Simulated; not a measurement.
# KFe2Se2: parallel and opposed starts

Does KFe2Se2 prefer parallel or opposed moments?

Main program and level: unnamed code; PBEsol with U = 4.5 eV on Fe d; plane-wave spin-polarised DFT, collinear, default PAW files, self-consistent single point.

This is a report of a sequence of runs, with most program output left out.

In doubt: warnings of the run leave room for a lower electronic state (step 3), so energies may not be the lowest and differences between runs may mislead.

## 1. Set-up

It takes space group I4/mmm (No. 139, tetragonal). The conventional cell has a = 3.784 Å, b = 3.784 Å, c = 14.906 Å, α = 90.00°, β = 90.00°, γ = 90.00°. Nearest to K lie 8 Se at 3.40 Å and 4 K at 3.78 Å. Nearest to Fe lie 4 Se at 2.49 Å and 4 Fe at 2.68 Å. Nearest to Se lie 4 Fe at 2.49 Å and 4 K at 3.40 Å. Farther neighbours and most contacts between anions are not listed.

## 2. Start 1: ferro ++

The first start has every moment pointing the same way.

Input file input.yaml:

```yaml
crystal:
  lattice:
    - [-1.891779, 1.891779, 7.453237]
    - [1.891779, -1.891779, 7.453237]
    - [1.891779, 1.891779, -7.453237]
  atoms:
    - { symbol: K, position: [0.0, 0.0, 0.0] }
    - { symbol: Fe, position: [0.75, 0.25, 0.5], spin: 4.0 }
    - { symbol: Fe, position: [0.25, 0.75, 0.5], spin: 4.0 }
    - { symbol: Se, position: [0.641183, 0.641183, 0.0] }
    - { symbol: Se, position: [0.358817, 0.358817, 0.0] }
magnetization:
  spin_polarized: true
kpoints:
  mp_grid: { grid: [10, 10, 10] }
hamiltonian:
  xc: pbesol
  hubbard:
    sites: [{ species: Fe, l: d, u_eff: 4.5 }]
    projectors: ortho-atomic
scf:
  occupations: { method: fermi_dirac, width: 0.05 }
checkpoint:
  write: ground.run
  compress: false
  write_wavefunctions: false
  write_every: 100000
```

Launch:

```bash
$ dft run input.yaml --threads 4 --pin off --max-ram 8192MiB --backend cpu --events-out ev --progress --plain --runs-dir out
```

Wall time 3.2 min (4 threads of Arm Neoverse V2, shared host); peak memory 6.8 GiB; 12 min of CPU time.

Site moment by atom:

```tsv
atom	site moment (μB)
K1	0.02
Fe2	3.10
Fe3	3.10
Se4	0.08
Se5	0.08
```

The run ends ferromagnetic, with moments up to 3.10 μB.

## 3. Order 2, typed as antiferro +−

Opposed moments come next; the k mesh has the same density, so that energies compare.

To compare like with like, the orbital state of the lowest run so far is carried over.

Input file input.yaml:

```yaml
crystal:
  lattice:
    - [-1.891779, 1.891779, 7.453237]
    - [1.891779, -1.891779, 7.453237]
    - [1.891779, 1.891779, -7.453237]
  atoms:
    - { symbol: K, position: [0.0, 0.0, 0.0] }
    - { symbol: Fe, position: [0.75, 0.25, 0.5], spin: 4.0 }
    - { symbol: Fe, position: [0.25, 0.75, 0.5], spin: -4.0 }
    - { symbol: Se, position: [0.641183, 0.641183, 0.0] }
    - { symbol: Se, position: [0.358817, 0.358817, 0.0] }
magnetization:
  spin_polarized: true
kpoints:
  mp_grid: { grid: [10, 10, 10] }
hamiltonian:
  xc: pbesol
  hubbard:
    occupation_matrices:
      a1_more:
        matrix:
          - [0.9863, 0.0, 0.0, 0.0, 0.0]
          - [0.0, 0.9871, 0.0, 0.0, 0.0]
          - [0.0, 0.0, 0.9871, 0.0, 0.0]
          - [0.0, 0.0, 0.0, 0.9921, 0.0]
          - [0.0, 0.0, 0.0, 0.0, 0.9875]
      a1_less:
        matrix:
          - [0.8888, 0.0, 0.0, 0.0, 0.0]
          - [0.0, 0.1005, 0.0, 0.0, 0.0]
          - [0.0, 0.0, 0.1005, 0.0, 0.0]
          - [0.0, 0.0, 0.0, 0.0614, 0.0]
          - [0.0, 0.0, 0.0, 0.0, 0.5963]
      a2_more:
        matrix:
          - [0.9863, 0.0, 0.0, 0.0, 0.0]
          - [0.0, 0.9871, 0.0, 0.0, 0.0]
          - [0.0, 0.0, 0.9871, 0.0, 0.0]
          - [0.0, 0.0, 0.0, 0.9921, 0.0]
          - [0.0, 0.0, 0.0, 0.0, 0.9875]
      a2_less:
        matrix:
          - [0.8888, 0.0, 0.0, 0.0, 0.0]
          - [0.0, 0.1005, 0.0, 0.0, 0.0]
          - [0.0, 0.0, 0.1005, 0.0, 0.0]
          - [0.0, 0.0, 0.0, 0.0614, 0.0]
          - [0.0, 0.0, 0.0, 0.0, 0.5963]
    sites:
      - { site: 1, l: d, u_eff: 4.5, starting_ns: [{ spin: up, occupation_matrix: a1_more }, { spin: down, occupation_matrix: a1_less }] }
      - { site: 2, l: d, u_eff: 4.5, starting_ns: [{ spin: up, occupation_matrix: a2_less }, { spin: down, occupation_matrix: a2_more }] }
    projectors: ortho-atomic
scf:
  occupations: { method: fermi_dirac, width: 0.05 }
  lower_state_search: "off"
checkpoint:
  write: ground.run
  compress: false
  write_wavefunctions: false
  write_every: 100000
```

Run time: 53 s. Hardware: 4 threads; peak memory 1.1 GiB.

Site moment by atom:

```tsv
atom	site moment (μB)
K1	0.00
Fe2	2.87
Fe3	-2.87
Se4	0.00
Se5	0.00
```

The run ends antiferromagnetic, with moments up to 2.87 μB, 67.4 meV an atom above the first run in free energy.

## 4. Order 3, typed as antiferro q=(0,1/2,0) +−+−

Wavevectors q are in fractions of the reciprocal vectors of the first cell as typed.

The shells start from the occupation matrices of the lowest run so far, in the hope that the orders share one orbital state.

This order needs a doubled cell of 10 atoms.

Edit input.yaml of step 3 so:

```diff
@@ -3,3 +3,3 @@
     - [-1.891779, 1.891779, 7.453237]
-    - [1.891779, -1.891779, 7.453237]
+    - [3.783558, -3.783558, 14.906474]
     - [1.891779, 1.891779, -7.453237]
@@ -7,6 +7,11 @@
     - { symbol: K, position: [0.0, 0.0, 0.0] }
-    - { symbol: Fe, position: [0.75, 0.25, 0.5], spin: 4.0 }
-    - { symbol: Fe, position: [0.25, 0.75, 0.5], spin: -4.0 }
-    - { symbol: Se, position: [0.641183, 0.641183, 0.0] }
-    - { symbol: Se, position: [0.358817, 0.358817, 0.0] }
+    - { symbol: K, position: [0.0, 0.5, 0.0] }
+    - { symbol: Fe, position: [0.75, 0.125, 0.5], spin: 4.0 }
+    - { symbol: Fe, position: [0.75, 0.625, 0.5], spin: -4.0 }
+    - { symbol: Fe, position: [0.25, 0.375, 0.5], spin: 4.0 }
+    - { symbol: Fe, position: [0.25, 0.875, 0.5], spin: -4.0 }
+    - { symbol: Se, position: [0.641183, 0.3205915, 0.0] }
+    - { symbol: Se, position: [0.641183, 0.8205915, 0.0] }
+    - { symbol: Se, position: [0.358817, 0.1794085, 0.0] }
+    - { symbol: Se, position: [0.358817, 0.6794085, 0.0] }
 magnetization:
@@ -14,3 +19,3 @@
 kpoints:
-  mp_grid: { grid: [10, 10, 10] }
+  mp_grid: { grid: [10, 5, 10] }
 hamiltonian:
@@ -48,4 +53,6 @@
     sites:
-      - { site: 1, l: d, u_eff: 4.5, starting_ns: [{ spin: up, occupation_matrix: a1_more }, { spin: down, occupation_matrix: a1_less }] }
-      - { site: 2, l: d, u_eff: 4.5, starting_ns: [{ spin: up, occupation_matrix: a2_less }, { spin: down, occupation_matrix: a2_more }] }
+      - { site: 2, l: d, u_eff: 4.5, starting_ns: [{ spin: up, occupation_matrix: a1_more }, { spin: down, occupation_matrix: a1_less }] }
+      - { site: 3, l: d, u_eff: 4.5, starting_ns: [{ spin: up, occupation_matrix: a1_less }, { spin: down, occupation_matrix: a1_more }] }
+      - { site: 4, l: d, u_eff: 4.5, starting_ns: [{ spin: up, occupation_matrix: a2_more }, { spin: down, occupation_matrix: a2_less }] }
+      - { site: 5, l: d, u_eff: 4.5, starting_ns: [{ spin: up, occupation_matrix: a2_less }, { spin: down, occupation_matrix: a2_more }] }
     projectors: ortho-atomic
```

Elapsed: 96 s, on 4 threads; peak memory 3.9 GiB; 6.3 min of CPU time.

Site moment by atom:

```tsv
atom	site moment (μB)
K1	0.00
K2	0.00
Fe3	3.01
Fe4	-3.01
Fe5	3.01
Fe6	-3.01
Se7	0.04
Se8	-0.04
Se9	0.04
Se10	-0.04
```

The run ends antiferromagnetic, with moments up to 3.01 μB, 1.92 meV an atom above the first run in free energy.

## 5. Run 4 (antiferro q=(0,0,1/2) +−+−)

The density is converged from the given moments; the state reached depends on that start.

The shells start from the occupation matrices of the lowest run so far, in the hope that the orders share one orbital state.

The cell is doubled to 10 atoms to hold this order.

This run holds the same structure in another cell (b 15.838 → 7.919 Å, c 7.919 → 15.838 Å).

input.yaml, the sections that differ from step 4:

```yaml
crystal:
  lattice:
    - [-1.891779, 1.891779, 7.453237]
    - [1.891779, -1.891779, 7.453237]
    - [3.783558, 3.783558, -14.906474]
  atoms:
    - { symbol: K, position: [0.0, 0.0, 0.0] }
    - { symbol: K, position: [0.0, 0.0, 0.5] }
    - { symbol: Fe, position: [0.75, 0.25, 0.25], spin: 4.0 }
    - { symbol: Fe, position: [0.75, 0.25, 0.75], spin: -4.0 }
    - { symbol: Fe, position: [0.25, 0.75, 0.25], spin: 4.0 }
    - { symbol: Fe, position: [0.25, 0.75, 0.75], spin: -4.0 }
    - { symbol: Se, position: [0.641183, 0.641183, 0.0] }
    - { symbol: Se, position: [0.641183, 0.641183, 0.5] }
    - { symbol: Se, position: [0.358817, 0.358817, 0.0] }
    - { symbol: Se, position: [0.358817, 0.358817, 0.5] }
kpoints:
  mp_grid: { grid: [10, 10, 5] }
# magnetization, hamiltonian, scf, checkpoint: as in step 4
```

The job ended after 46 s (4 threads; peak memory 2.8 GiB).

The run ends antiferromagnetic, with moments up to 3.02 μB, 6.58 meV an atom above the first run in free energy.

## 6. The states side by side

Lowest of the starts tried; no proof of the ground state. Ranking, by row:

```tsv
typed order	final state	order kept	energy over the lowest (meV an atom)	energy (meV a magnetic atom)	largest moment (μB)	net moment (μB a cell)	atoms
ferro ++	ferromagnetic	yes	0	0	3.103	6.928	5
antiferro q=(0,1/2,0) +-+-	antiferromagnetic	yes	1.919	4.798	3.014	0	10
antiferro q=(0,0,1/2) +-+-	antiferromagnetic	yes	6.583	16.46	3.022	0	10
antiferro +-	antiferromagnetic	yes	67.44	168.6	2.87	0	5
```

## 7. Do the couplings give these energies?

Couplings from a run on the lowest state (constrained moments), the nearest shells, then any above a tenth of the largest J:

```tsv
pair	distance (Å)	mean J (meV)	range within the shell (meV)
Fe–Fe	2.68	2.94	0
Fe–Fe	3.78	-10.3	0
Fe–Fe	5.35	1.90	0
Fe–Fe	5.98	0.0124	0
Fe–Fe	7.45	-0.0762	0
Fe–Fe	7.57	1.69	0
Fe–Fe	7.92	-0.0445	0
Fe–Fe	8.03	0.291	0
```

With E = −Σ J e·e over ordered pairs, summed pair by pair out to 11.35 Å, the orders cost (meV a magnetic atom):

```tsv
typed order	self-consistent	from the couplings
ferro ++	0.0	0.0
antiferro q=(0,1/2,0) +-+-	4.8	-15.1
antiferro q=(0,0,1/2) +-+-	16.5	-73.5
antiferro +-	168.6	25.7
```

## 8. What came out

```json
{
  "lowest state found": "ferromagnetic (typed ferro ++)",
  "largest site moment in that state": "3.10 μB",
  "net moment a cell in that state": "6.93 μB",
  "next state": "antiferromagnetic, 4.80 meV a magnetic atom higher"
}
```

**Reading.** Of the runs that finished, the ferromagnetic state from the start «ferro ++» lies lowest, with moments up to 3.10 μB, 4.8 meV a magnetic atom below the next, an antiferromagnetic state. A coupling run on the lowest state with moments reads a negative rotation (-158 meV a cell at q = (0.00, 0.00, -0.50) of its cell, a point of a coarse mesh), so another order, collinear or not, may lie lower; for orders in the ranking the self-consistent energies outweigh this reading. The couplings rank the orders otherwise than the self-consistent runs; why was not tested.

To bear in mind: Only free energies at a smearing of 0.05 eV are compared; with states at the Fermi level the differences shift at zero width. Only 4 distinct collinear end states were compared; further patterns, canted and longer-period orders are not in the ranking. The cell is a computed entry of a database, at its computed volume; whether it is the phase that this substance takes at low temperature was not checked, so the results belong to this structure alone. This state has no gap, for one spin at least. Whether the real crystal is a metal was not checked: correlation or a distortion that this level or cell lacks can open a gap in such compounds, and a U can create order in a metal.

[Logs and program files are shortened in this print: banners, set-up blocks, solver, clock and traceback lines can be left out without a mark of their own.]

[Logs are printed without paths, hosts, clocks, repeated set-up lines and the standing remarks that a program may print on its own settings, such as how far it seeks lower states.]

[Hosts, paths, dates, database ids (printed as entryN), source tags and the programs' standing remarks are cut or masked in the printed files.]

[Where a cell is said to come from a database of computed structures, the database is the Materials Project.]
